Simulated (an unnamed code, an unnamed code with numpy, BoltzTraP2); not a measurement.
## AlGaAs2: Seebeck coefficient, 600 K against p-type doping, fitted and tested on a withheld row

System: AlGaAs2, 1 Al, 1 Ga and 2 As in the cell, space group R3m. Cell as run: a = 6.941, b = 6.941, c = 6.941 Å, angles 33.6, 33.6, 33.6°, 4 atoms. From the study “Carriers in AlGaAs2”.

Method: DFT PBEsol, scalar-relativistic, plane waves, PAW (unnamed code). Settings shared by all rows: cutoff 420 eV. Semilocal functionals usually give gaps that are too small, and light masses that are too light along with them. Spin–orbit coupling is left out, which can shift and split bands of the heavier elements.

Boltzmann transport in rigid bands with a constant relaxation time, without phonon drag. Mean of the diagonal.

Results; the value marked ? is withheld:

```
p-type doping (cm⁻³)  Seebeck coefficient, 600 K (μV/K)
            1.000e17                                  ?
            1.000e18                              641.7
            3.000e18                              547.3
            1.000e19                              443.7
            3.000e19                              349.7
            1.000e20                              248.1
            3.000e20                              160.7
            1.000e21                               85.8
```

Q: Choose a law, fit it, and give the withheld Seebeck coefficient, 600 K (p-type doping = 1.000e17 cm⁻³).

**Law.** For a non-degenerate semiconductor the Seebeck coefficient moves by (k/e) ln 10 = 198 μV/K for each decade of carriers, a straight line in log10 n. Only rows with |S| over 200 μV/K (a picked bound, near the onset of degeneracy) and past any maximum of |S| are used. In symbols, S = c0 + c1 log10 n, with Seebeck coefficient, 600 K in μV/K.

**Fit.** Least squares on 5 rows: the means are 18.9908 for log10 n and 446.1 for the value; the sums about the means are Sxx = 2.50063 and Sxy = -492.51. So c1 = Sxy/Sxx = -196.954 and c0 = 446.1 − c1 × 18.9908 = 4186.42.

```
p-type doping (cm⁻³)  log10 n  computed     fit  computed − fit
            1.000e18       18     641.7  641.25            0.45
            3.000e18   18.477     547.3  547.30            0.00
            1.000e19       19     443.7  444.29           -0.59
            3.000e19   19.477     349.7  350.35           -0.65
            1.000e20       20     248.1  247.34            0.76
```

The slope is -197 μV/K a decade, 99 % of the non-degenerate 198.

**Prediction.** At p-type doping = 1.000e17 cm⁻³, log10 n = 17, so the law predicts 838.20 μV/K. The computed value is 817.3 μV/K, 20.90 below the prediction (2.5 % of it). The row lies beyond the fitted rows, so this is an extrapolation. The miss is 38 times the rms residual of the fit, 0.56.

So the prediction fails: the law follows the fitted rows but not this one.

Wall times in the study that this comes from, which may hold more runs than are used here (unnamed code, PBEsol, AlGaAs2, 4 atoms, cutoff 420 eV), all on 2 threads of AMD EPYC 9R45 (Zen 5), shared host:

| run | k-mesh | dense mesh | runs | wall time |
| --- | --- | --- | --- | --- |
| SCF | 6×6×6 | – | 1 | 1.2 s |
| cell relaxation | 9×9×9 | – | 2 | 9.4 to 11 s each |
| SCF, dense-mesh levels and bands, from a saved state | 9×9×9 | 18×18×18 | 1 | 17 s |
| SCF and states at listed k-points, from a saved state | 9×9×9 | – | 1 | 6.7 s |

[Launcher and loader lines and one remark on files are left out of these logs.]

[Logs are printed without paths, hosts, clocks, repeated set-up lines and the standing remarks that a program may print on its own settings, such as how far it seeks lower states.]

[Hosts, paths, dates, database ids (printed as entryN), source tags and the programs' standing remarks are cut or masked in the printed files.]
